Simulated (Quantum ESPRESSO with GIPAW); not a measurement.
# LiNbF6: reducing one 19F shielding tensor by hand

A GIPAW calculation (PBEsol, plane-wave PAW, Quantum ESPRESSO with GIPAW in a patched development version; no macroscopic shape term) gives this shielding tensor, in ppm and Cartesian axes, for one F site of LiNbF6 (atom 2; bound to NbLi; site symmetry 1):

```
    134.39      -39.02      176.59
    -27.51     -106.97      -16.68
    174.91      -23.48       15.04
```

The cell is the R-3 form of a database entry, atoms relaxed, static and at 0 K.

**Task.** Find the isotropic shielding, the principal values, span and skew, and the reduced anisotropy and asymmetry.

1. The isotropic value is a third of the trace: (134.39 − 106.97 + 15.04) / 3 = 14.2 ppm.

2. Line positions depend to first order on the symmetric part alone, (σ + σᵀ)/2. The antisymmetric part, at most 5.8 ppm here, drops out. Less the isotropic value, the symmetric part is

```
    120.24      -33.26      175.75
    -33.26     -121.12      -20.08
    175.75      -20.08        0.89
```

3. For this traceless matrix D, let p = tr(D²)/6 = 15654 and q = det(D)/2 = 1956840. With φ = arccos(q / p^(3/2)) / 3 = 0.80°, the eigenvalues are 2√p cos(φ + 120°·m): 250.2, -122.1 and -128.1. So σ11 = -114.0, σ22 = -107.9 and σ33 = 264.4 ppm.

4. Span Ω = σ33 − σ11 = 378.3 ppm. Skew κ = 3(σ_iso − σ22)/Ω = 0.97.

5. In the Haeberlen order, zz is the value farthest from σ_iso (264.4), yy the nearest (-107.9). The reduced anisotropy is σ_zz − σ_iso = 250.2 ppm and η = (σ_yy − σ_xx)/(σ_zz − σ_iso) = 0.02.

6. From the shielding alone, a static powder pattern of a rigid site is 378.3 ppm wide, with its peak 372.3 ppm from the most shielded edge; dipolar couplings among these abundant spins would blur it.

Wall times in the study that this comes from, which may hold more runs than are used here (PBEsol, LiNbF6, 8 atoms, k-mesh 3×3×3, cutoff 55 Ry), all on 4 MPI ranks of Arm Neoverse V1, shared host:

| program | run | wall time |
| --- | --- | --- |
| Quantum ESPRESSO | SCF | 22 s |
| Quantum ESPRESSO's gipaw.x | NMR shieldings | 3 min |

Each time is that of one step. Some steps read the files of earlier runs, which need not all be listed here.

[Banner, clock, file and message-heading lines were taken out of the pw.x and gipaw.x logs.]

[Logs are printed without paths, hosts, clocks, repeated set-up lines and the standing remarks that a program may print on its own settings, such as how far it seeks lower states.]

[Hosts, paths, dates, database ids (printed as entryN), source tags and the programs' standing remarks are cut or masked in the printed files.]

[This study's Quantum ESPRESSO runs used a patched development version (8.0dev).]
